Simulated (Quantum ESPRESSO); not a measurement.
# Carriers in SiO2, part 3 of 8

How do electrons and holes move in SiO2? Find the band edges, their curvature and the transport coefficients against doping.

Quantum ESPRESSO 7.5; DFT PBEsol, scalar-relativistic, plane waves, GBRV ultrasoft pseudopotentials.

So far, gap on the ground-state mesh (eV): step 2 (a first look on a coarse mesh) 5.28; step 3 (relaxing the structure) 5.65. The relaxed cell has a, b, c = 4.083, 5.042, 4.497 Å (conventional setting).

### 4. Ground state

The self-consistent density of the unstrained cell, on which its band runs build.

Input file scf.in:

```
&CONTROL
  calculation = 'scf'
  prefix      = 'x'
  outdir      = './tmp'
  pseudo_dir  = './pseudo'
  tprnfor     = .true.
  tstress     = .true.
/
&SYSTEM
  ibrav       = 0
  nat         = 12
  ntyp        = 2
  ecutwfc     = 45.0
  ecutrho     = 270.0
  occupations = 'fixed'
  nbnd        = 34
/
&ELECTRONS
  conv_thr         = 1.0d-12
  mixing_beta      = 0.7
  electron_maxstep = 100
/
ATOMIC_SPECIES
 Si     28.0850  Si.upf
 O      15.9990  O.upf
CELL_PARAMETERS angstrom
     4.082524678    0.000000000    0.000000000
     0.000000000    5.042426514    0.000000000
     0.000000000    0.000000000    4.497098179
ATOMIC_POSITIONS crystal
 Si     0.500000000   0.347943477   0.750000000
 Si     0.000000000   0.152056523   0.250000000
 Si     0.500000000   0.652056523   0.250000000
 Si     0.000000000   0.847943477   0.750000000
 O      0.268368348   0.617174824   0.580176078
 O      0.768368348   0.882825176   0.419823922
 O      0.231631652   0.882825176   0.080176078
 O      0.731631652   0.617174824   0.919823922
 O      0.268368348   0.382825175   0.080176078
 O      0.768368348   0.117174825   0.919823922
 O      0.231631652   0.117174825   0.580176078
 O      0.731631652   0.382825175   0.419823922
K_POINTS automatic
 6 4 4 0 0 0
```

On the command line:

```
$ OMP_NUM_THREADS=1 mpirun -n 8 pw.x -nk 8 -in scf.in > scf.out
```

Log:

```text
[banner, memory and clock lines left out]
Program PWSCF v.7.5

     Message from routine setup:
     using ibrav=0 with symmetry is DISCOURAGED, use correct ibrav instead

     G-vector sticks info

     bravais-lattice index     =            0
     lattice parameter (alat)  =       7.7149  a.u.
     unit-cell volume          =     624.7372 (a.u.)^3
     number of atoms/cell      =           12
     number of atomic types    =            2
     number of electrons       =        64.00
     number of Kohn-Sham states=           34
     kinetic-energy cutoff     =      45.0000  Ry
     charge density cutoff     =     270.0000  Ry
     scf convergence threshold =      1.0E-12
     mixing beta               =       0.7000
     number of iterations used =            8  plain     mixing
     Exchange-correlation= SLA  PW   PSX  PSC
                           (   1   4  10   8   0   0   0)

     celldm(1)=   7.714854  celldm(2)=   0.000000  celldm(3)=   0.000000
     celldm(4)=   0.000000  celldm(5)=   0.000000  celldm(6)=   0.000000

     crystal axes: (cart. coord. in units of alat)
               a(1) = (   1.000000   0.000000   0.000000 )
               a(2) = (   0.000000   1.235125   0.000000 )
               a(3) = (   0.000000   0.000000   1.101548 )

     reciprocal axes: (cart. coord. in units 2 pi/alat)
               b(1) = (  1.000000  0.000000  0.000000 )
               b(2) = (  0.000000  0.809635  0.000000 )
               b(3) = (  0.000000  0.000000  0.907813 )

     PseudoPot. # 1 for Si read from file:
     ./pseudo/Si.upf
     Pseudo is Ultrasoft + core correction, Zval =  4.0
     Using radial grid of  899 points,  6 beta functions with:
                l(1) =   0
                l(2) =   0
                l(3) =   1
                l(4) =   1
                l(5) =   2
                l(6) =   2
     Q(r) pseudized with  8 coefficients,  rinner =    0.900   0.900   0.900
                                                       0.900   0.900

     PseudoPot. # 2 for O  read from file:
     ./pseudo/O.upf
     Pseudo is Ultrasoft + core correction, Zval =  6.0
     Using radial grid of  737 points,  5 beta functions with:
                l(1) =   0
                l(2) =   0
                l(3) =   1
                l(4) =   1
                l(5) =   2
     Q(r) pseudized with  8 coefficients,  rinner =    0.900   0.900   0.900
                                                       0.900   0.900

     atomic species   valence    mass     pseudopotential
     Si                4.00    28.08500     Si( 1.00)
     O                 6.00    15.99900     O ( 1.00)

      8 Sym. Ops., with inversion, found ( 6 have fractional translation)

   Cartesian axes

     site n.     atom                  positions (alat units)
         1        Si     tau(   1) = (   0.5000000   0.4297535   0.8261612  )
         2        Si     tau(   2) = (   0.0000000   0.1878087   0.2753871  )
         3        Si     tau(   3) = (   0.5000000   0.8053710   0.2753871  )
         4        Si     tau(   4) = (   0.0000000   1.0473158   0.8261612  )
         5        O      tau(   5) = (   0.2683683   0.7622878   0.6390920  )
         6        O      tau(   6) = (   0.7683683   1.0903991   0.4624563  )
         7        O      tau(   7) = (   0.2316317   1.0903991   0.0883178  )
         8        O      tau(   8) = (   0.7316317   0.7622878   1.0132305  )
         9        O      tau(   9) = (   0.2683683   0.4728368   0.0883178  )
        10        O      tau(  10) = (   0.7683683   0.1447255   1.0132305  )
        11        O      tau(  11) = (   0.2316317   0.1447255   0.6390920  )
        12        O      tau(  12) = (   0.7316317   0.4728368   0.4624563  )

     number of k points=    36
                       cart. coord. in units 2pi/alat
        k(    1) = (   0.0000000   0.0000000   0.0000000), wk =   0.0208333
        k(    2) = (   0.0000000   0.0000000   0.2269533), wk =   0.0416667
        k(    3) = (   0.0000000   0.0000000  -0.4539066), wk =   0.0208333
        k(    4) = (   0.0000000   0.2024087   0.0000000), wk =   0.0416667
        k(    5) = (   0.0000000   0.2024087   0.2269533), wk =   0.0833333
        k(    6) = (   0.0000000   0.2024087  -0.4539066), wk =   0.0416667
        k(    7) = (   0.0000000  -0.4048175   0.0000000), wk =   0.0208333
        k(    8) = (   0.0000000  -0.4048175   0.2269533), wk =   0.0416667
        k(    9) = (   0.0000000  -0.4048175  -0.4539066), wk =   0.0208333
        k(   10) = (   0.1666667   0.0000000   0.0000000), wk =   0.0416667
        k(   11) = (   0.1666667   0.0000000   0.2269533), wk =   0.0833333
        k(   12) = (   0.1666667   0.0000000  -0.4539066), wk =   0.0416667
        k(   13) = (   0.1666667   0.2024087   0.0000000), wk =   0.0833333
        k(   14) = (   0.1666667   0.2024087   0.2269533), wk =   0.1666667
        k(   15) = (   0.1666667   0.2024087  -0.4539066), wk =   0.0833333
        k(   16) = (   0.1666667  -0.4048175   0.0000000), wk =   0.0416667
[...]
k(   29) = (  -0.5000000   0.0000000   0.2269533), wk =   0.0416667
        k(   30) = (  -0.5000000   0.0000000  -0.4539066), wk =   0.0208333
        k(   31) = (  -0.5000000   0.2024087   0.0000000), wk =   0.0416667
        k(   32) = (  -0.5000000   0.2024087   0.2269533), wk =   0.0833333
        k(   33) = (  -0.5000000   0.2024087  -0.4539066), wk =   0.0416667
        k(   34) = (  -0.5000000  -0.4048175   0.0000000), wk =   0.0208333
        k(   35) = (  -0.5000000  -0.4048175   0.2269533), wk =   0.0416667
        k(   36) = (  -0.5000000  -0.4048175  -0.4539066), wk =   0.0208333

     Dense  grid:    46725 G-vectors     FFT dimensions: (  48,  50,  48)

     Smooth grid:    25513 G-vectors     FFT dimensions: (  36,  48,  40)

     Check: negative core charge=   -0.000002

     Initial potential from superposition of free atoms

     starting charge      63.9974, renormalised to      64.0000
     Starting wfcs are   48 randomized atomic wfcs

     per-process dynamical memory:    50.0 Mb

     Self-consistent Calculation

     iteration #  1     ecut=    45.00 Ry     beta= 0.70
     Davidson diagonalization with overlap
     ethr =  1.00E-02,  avg # of iterations =  2.2

     total energy              =    -296.41860800 Ry
     estimated scf accuracy    <       2.15144165 Ry

     iteration #  2     ecut=    45.00 Ry     beta= 0.70
     Davidson diagonalization with overlap
     ethr =  3.36E-03,  avg # of iterations =  2.0

     total energy              =    -297.15883291 Ry
     estimated scf accuracy    <       0.99976021 Ry

[...]
estimated scf accuracy    <          7.4E-10 Ry

     iteration # 12     ecut=    45.00 Ry     beta= 0.70
     Davidson diagonalization with overlap
     ethr =  1.16E-12,  avg # of iterations =  2.0

     total energy              =    -297.29771745 Ry
     estimated scf accuracy    <          1.9E-11 Ry

     iteration # 13     ecut=    45.00 Ry     beta= 0.70
     Davidson diagonalization with overlap
     ethr =  1.00E-13,  avg # of iterations =  1.9

     total energy              =    -297.29771745 Ry
     estimated scf accuracy    <          1.2E-11 Ry

     iteration # 14     ecut=    45.00 Ry     beta= 0.70
     Davidson diagonalization with overlap
     ethr =  1.00E-13,  avg # of iterations =  1.0

     End of self-consistent calculation

          k = 0.0000 0.0000 0.0000 (  3179 PWs)   bands (ev):

   -11.8251  -9.0236  -8.7675  -8.4696  -8.1822  -7.4858  -7.4695  -7.2332
    -0.0946   0.9200   1.8028   2.1200   2.9651   3.3018   3.6194   4.5539
     4.8753   5.2543   5.5090   5.6873   6.1647   6.4479   6.5559   7.3811
     7.4796   7.7198   8.4222   8.7110   9.3817   9.7914   9.8339  10.1873
    15.8382  17.7950

          k = 0.0000 0.0000 0.2270 (  3168 PWs)   bands (ev):

   -11.5273  -9.5243  -8.8703  -8.4208  -8.0236  -7.5737  -7.3907  -7.3475
    -0.0369   0.8177   1.6972   3.0884   3.3146   3.4527   3.5756   4.1000
     4.2440   4.7705   5.9947   6.1101   6.4642   6.5918   6.7346   6.9539
     7.1215   8.0472   8.5687   8.8302   9.2344   9.4915   9.6501  10.0721
    16.7983  18.1797

          k = 0.0000 0.0000-0.4539 (  3190 PWs)   bands (ev):

   -10.6877 -10.6877  -8.5390  -8.5390  -7.6479  -7.6479  -7.5761  -7.5761
     0.2041   0.2041   3.1886   3.1886   3.3836   3.3836   3.8523   3.8523
     4.4655   4.4655   5.2153   5.2153   6.6103   6.6103   7.2058   7.2058
     7.6249   7.6249   8.8515   8.8515   9.4176   9.4176   9.7068   9.7068
    18.2822  18.2826

          k = 0.0000 0.2024 0.0000 (  3184 PWs)   bands (ev):

   -11.5922  -9.9237  -8.6158  -8.0512  -7.8060  -7.7215  -7.4434  -7.3672
    -0.1169   0.7878   2.4059   2.4804   2.9390   3.0920   4.1673   4.3534
     5.0692   5.0962   5.1305   5.3839   6.4274   6.6000   7.0569   7.1080
     7.7499   7.8363   7.8480   8.1943   8.7247   9.1680   9.8688  10.1162
    16.5504  18.4573

          k = 0.0000 0.2024 0.2270 (  3190 PWs)   bands (ev):

[...]
17.2675  18.4811

          k = 0.0000 0.2024-0.4539 (  3186 PWs)   bands (ev):

[...]
18.6752  18.6758

          k = 0.0000-0.4048 0.0000 (  3176 PWs)   bands (ev):

[...]
17.6958  17.6958

          k = 0.0000-0.4048 0.2270 (  3180 PWs)   bands (ev):

[...]
17.9857  17.9857

          k = 0.0000-0.4048-0.4539 (  3180 PWs)   bands (ev):

[...]
19.0076  19.0076

          k = 0.1667 0.0000 0.0000 (  3177 PWs)   bands (ev):

[...]
16.3646  18.1191

          k = 0.1667 0.0000 0.2270 (  3183 PWs)   bands (ev):

[...]
17.0772  17.7332

          k = 0.1667 0.0000-0.4539 (  3186 PWs)   bands (ev):

[...]
17.4820  17.4820

          k = 0.1667 0.2024 0.0000 (  3179 PWs)   bands (ev):

[...]
16.9532  18.2472

          k = 0.1667 0.2024 0.2270 (  3190 PWs)   bands (ev):

[...]
17.4373  17.9941

          k = 0.1667 0.2024-0.4539 (  3172 PWs)   bands (ev):

[...]
k = 0.1667-0.4048 0.0000 (  3184 PWs)   bands (ev):

[...]
k = 0.1667-0.4048 0.2270 (  3190 PWs)   bands (ev):

[...]
k = 0.1667-0.4048-0.4539 (  3200 PWs)   bands (ev):

[...]
k = 0.3333 0.0000 0.0000 (  3180 PWs)   bands (ev):

[...]
k = 0.3333 0.0000 0.2270 (  3188 PWs)   bands (ev):

[...]
k = 0.3333 0.0000-0.4539 (  3190 PWs)   bands (ev):

[...]
k = 0.3333 0.2024 0.0000 (  3180 PWs)   bands (ev):

[...]
k = 0.3333 0.2024 0.2270 (  3182 PWs)   bands (ev):

[...]
k = 0.3333 0.2024-0.4539 (  3180 PWs)   bands (ev):

[...]
k = 0.3333-0.4048 0.0000 (  3176 PWs)   bands (ev):

[...]
k = 0.3333-0.4048 0.2270 (  3190 PWs)   bands (ev):

[...]
k = 0.3333-0.4048-0.4539 (  3188 PWs)   bands (ev):

[...]
k =-0.5000 0.0000 0.0000 (  3204 PWs)   bands (ev):

[...]
k =-0.5000 0.0000 0.2270 (  3182 PWs)   bands (ev):

[...]
17.8360  17.8360

          k =-0.5000 0.0000-0.4539 (  3208 PWs)   bands (ev):

[...]
17.7995  17.7995

          k =-0.5000 0.2024 0.0000 (  3178 PWs)   bands (ev):

[...]
18.1111  18.1111

          k =-0.5000 0.2024 0.2270 (  3176 PWs)   bands (ev):

[...]
17.9761  17.9761

          k =-0.5000 0.2024-0.4539 (  3208 PWs)   bands (ev):

[...]
18.0817  18.0817

          k =-0.5000-0.4048 0.0000 (  3160 PWs)   bands (ev):

[...]
18.2987  18.2987

          k =-0.5000-0.4048 0.2270 (  3180 PWs)   bands (ev):

    -9.9619  -9.9619  -8.7473  -8.7473  -8.4709  -8.4709  -7.6976  -7.6976
     1.3791   1.3791   2.0455   2.0455   3.2871   3.2871   4.0694   4.0694
     5.0125   5.0125   5.5222   5.5222   6.6212   6.6212   7.0639   7.0639
     7.7464   7.7464   8.5642   8.5642   8.7497   8.7497   9.5729   9.5729
    18.1108  18.1108

          k =-0.5000-0.4048-0.4539 (  3216 PWs)   bands (ev):

    -9.2920  -9.2920  -9.2920  -9.2920  -8.2471  -8.2471  -8.2471  -8.2471
     1.8123   1.8123   1.8123   1.8123   3.9725   3.9725   3.9725   3.9725
     5.1005   5.1005   5.1005   5.1005   7.1417   7.1417   7.1417   7.1417
     7.7227   7.7227   7.7227   7.7227   9.1757   9.1757   9.1757   9.1757
    18.3952  18.3952

     highest occupied, lowest unoccupied level (ev):    10.1873   15.8382

!    total energy              =    -297.29771745 Ry
     estimated scf accuracy    <          3.5E-13 Ry

     The total energy is the sum of the following terms:
     one-electron contribution =     -24.72393286 Ry
     hartree contribution      =      62.16660587 Ry
     xc contribution           =     -76.82168124 Ry
     ewald contribution        =    -257.91870921 Ry

     convergence has been achieved in  14 iterations

     Forces acting on atoms (cartesian axes, Ry/au):

     atom    1 type  1   force =     0.00000000   -0.00001630    0.00000000
     atom    2 type  1   force =     0.00000000    0.00001630    0.00000000
     atom    3 type  1   force =     0.00000000    0.00001630   -0.00000000
     atom    4 type  1   force =     0.00000000   -0.00001630    0.00000000
     atom    5 type  2   force =    -0.00001560    0.00000041   -0.00001495
     atom    6 type  2   force =    -0.00001560   -0.00000041    0.00001495
     atom    7 type  2   force =     0.00001560   -0.00000041   -0.00001495
     atom    8 type  2   force =     0.00001560    0.00000041    0.00001495
     atom    9 type  2   force =    -0.00001560   -0.00000041   -0.00001495
     atom   10 type  2   force =    -0.00001560    0.00000041    0.00001495
     atom   11 type  2   force =     0.00001560    0.00000041   -0.00001495
     atom   12 type  2   force =     0.00001560   -0.00000041    0.00001495

     Total force =     0.000069     Total SCF correction =     0.000000

     Computing stress (Cartesian axis) and pressure

          total   stress  (Ry/bohr**3)                   (kbar)     P=        0.42
   0.00000297   0.00000000   0.00000000            0.44        0.00        0.00
   0.00000000   0.00000289   0.00000000            0.00        0.43        0.00
   0.00000000   0.00000000   0.00000273            0.00        0.00        0.40

     XML data file, charge density, pseudopotentials, collected wavefunctions
```

Wall time 22 s (8 MPI ranks of Arm Neoverse V1, shared host); peak memory 0.1 GiB.

At this level the gap is 5.65 eV on the k-mesh of the self-consistent run, which can miss the band edges.

(Part 3 of 8 ends here.)

[Launcher and loader lines and one remark on files are left out of these logs.]

[Logs are printed without paths, hosts, clocks, repeated set-up lines and the standing remarks that a program may print on its own settings, such as how far it seeks lower states.]

[Hosts, paths, dates, database ids (printed as entryN), source tags and the programs' standing remarks are cut or masked in the printed files.]
